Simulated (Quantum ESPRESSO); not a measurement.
# Energy-loss spectra of RbBr at finite momentum, part 2 of 2

What would EELS show for RbBr at finite q? The cell comes from an older database entry, whose edges can differ from later determinations, mostly by under a per cent.

Quantum ESPRESSO 7.5; DFT, PBE, plane waves with norm-conserving potentials (PseudoDojo), scalar-relativistic, Liouville-Lanczos linear response at finite momentum transfer.

So far. Step 2 (Ground state): There is a gap, 4.36 eV on this mesh (points off the mesh can give less).

The database entry behind the starting cell differs from later determinations by our own check (about 0.5 % short), so it need not match the best structure at ambient conditions.

### 4. Loss function, TDDFT (continued)

|q| = 0.30 Å⁻¹. The momentum lies along (1.00, 0.00, 0.00); sum at mesh points, not converged in k. Table of loss function −Im 1/ε(q,E), q = 0.30 Å⁻¹ by energy loss; read off at these points:

energy loss (eV), loss function −Im 1/ε(q,E), q = 0.30 Å⁻¹ and a bar from the least value:
```
      0.0      0.000 
      2.0      0.004 
      4.0      0.010 
      6.0      0.051 ##
      8.0      0.262 #########
     10.0      0.407 ##############
     12.0      0.521 ##################
     14.0      0.519 ##################
     16.0      0.479 ################
     18.0      0.517 ##################
     20.0      0.684 #######################
     22.0      0.866 ##############################
     22.6      0.876 ##############################
     24.0      0.822 ############################
     26.0      0.731 #########################
     28.0      0.690 ########################
     30.0      0.591 ####################
     32.0      0.423 ###############
     34.0      0.294 ##########
     36.0      0.218 #######
     38.0      0.167 ######
     40.0      0.129 ####
```

The loss function −Im 1/ε(q,E), q = 0.30 Å⁻¹ has its highest peak at 22.6 eV.

### 5. Loss function, RPA

The inverse dielectric function at finite momentum is what electrons and inelastic X-rays measure.

Contents of eels.in:

```
&lr_input
  prefix = 'x'
  outdir = './tmp'
  restart = .false.
/
&lr_control
  calculator = 'lanczos'
  itermax = 300
  q1 = 0.2314
  q2 = 0.0
  q3 = 0.0
  approximation = 'RPA_with_CLFE'
  pseudo_hermitian = .true.
/
```

Contents of spectrum.in:

```
&lr_input
  prefix = 'x'
  outdir = './tmp'
  eels = .true.
  itermax0 = 300
  itermax = 20000
  extrapolation = 'osc'
  epsil = 0.02205
  units = 1
  start = 0.0
  end = 40
  increment = 0.08
/
```

Started as:

```console
mpirun -n 4 turbo_eels.x -nk 4 -in eels.in
turbo_spectrum.x -in spectrum.in
```

What it wrote:

```text
[banner, memory and clock lines left out]

     IMPORTANT: XC functional enforced from input :
     Exchange-correlation= PBE
                           (   1   4   3   4   0   0   0)
     Any further DFT definition will be discarded

     G-vector sticks info

     I. Timrov, N. Vast, R. Gebauer, and S. Baroni,
     Electron energy loss and inelastic x-ray scattering cross sections
     from time-dependent density-functional perturbation theory
     Phys. Rev. B 88, 064301 (2013); ibid. 91, 139901 (2015).

     I. Timrov, N. Vast, R. Gebauer, and S. Baroni,
[...]
Lanczos iteration:    299
     alpha(00000299)=  0.000000
     beta (00000299)= 35.785575
     gamma(00000299)= 35.785575
     z1=       1  0.000000000000000E+00  0.000000000000000E+00

     Lanczos iteration:    300
     alpha(00000300)=  0.000000
     beta (00000300)= 36.014283
     gamma(00000300)= 36.014283
     z1=       1 -0.479601605110934E-02 -0.253014672397620E-14
     End of Lanczos iterations

     Finished linear response calculation...

                                        0.00s GPU  (     150 calls)
                                        0.00s GPU  (    1800 calls)

     US routines

     EELS routines
                                        0.00s GPU  (     150 calls)
```

The job ended after 3.1 min (4 MPI ranks of Arm Neoverse V1, shared host; peak memory 0.18 GiB; 12 min of CPU time).

Numbers from this step:

- f-sum rule violated by: 16.27 %
- centre of weight of the strongest loss peak in the window: 23.10 eV

|q| = 0.30 Å⁻¹. The momentum lies along (1.00, 0.00, 0.00); sum at mesh points, not converged in k. The loss function −Im 1/ε(q,E), q = 0.30 Å⁻¹ by energy loss; read off at these points:

```csv
energy loss (eV),"loss function −Im 1/ε(q,E), q = 0.30 Å⁻¹"
0.0,0
1.0,0.00156
2.0,0.00330
3.0,0.00552
4.0,0.00885
5.0,0.0153
6.0,0.0411
7.0,0.155
8.0,0.232
9.0,0.300
10.0,0.371
11.0,0.441
12.0,0.494
13.0,0.514
14.0,0.501
15.0,0.474
16.0,0.453
17.0,0.451
18.0,0.473
19.0,0.526
20.0,0.607
21.0,0.700
22.0,0.766
22.6,0.776
23.0,0.771
24.0,0.730
25.0,0.682
26.0,0.648
27.0,0.633
28.0,0.630
29.0,0.621
30.0,0.591
31.0,0.535
32.0,0.464
33.0,0.395
34.0,0.337
35.0,0.292
36.0,0.258
37.0,0.230
38.0,0.205
39.0,0.181
40.0,0.160
```

The centre of weight of the strongest loss peak stays at 23.1 eV, at about the same cost.

### 6. Outcome

| Item | Value |
| --- | --- |
| centre of weight of the strongest loss peak in the window (loss function, TDDFT, q = 0.30 per Å) | 23.1 eV |
| centre of weight of the strongest loss peak in the window (loss function, RPA, q = 0.30 per Å) | 23.1 eV |

The centre of weight of the loss peak changes by under 1 % in “loss function, RPA”. At q = 0.30 Å⁻¹ the loss function has distinct maxima near 12.9 eV and 22.5 eV. Heights and fine structure depend on the k-mesh and the broadening typed, and on the length of the Lanczos chain. The window ends at 40 eV, and stronger loss can lie above it. Excitons are missing, and the PBE gap shifts the onset of loss.

[Machine, clock, banner and «Message from routine» lines are left out of the logs.]

[Logs are printed without paths, hosts, clocks, repeated set-up lines and the standing remarks that a program may print on its own settings, such as how far it seeks lower states.]

[Hosts, paths, dates, database ids (printed as entryN), source tags and the programs' standing remarks are cut or masked in the printed files.]
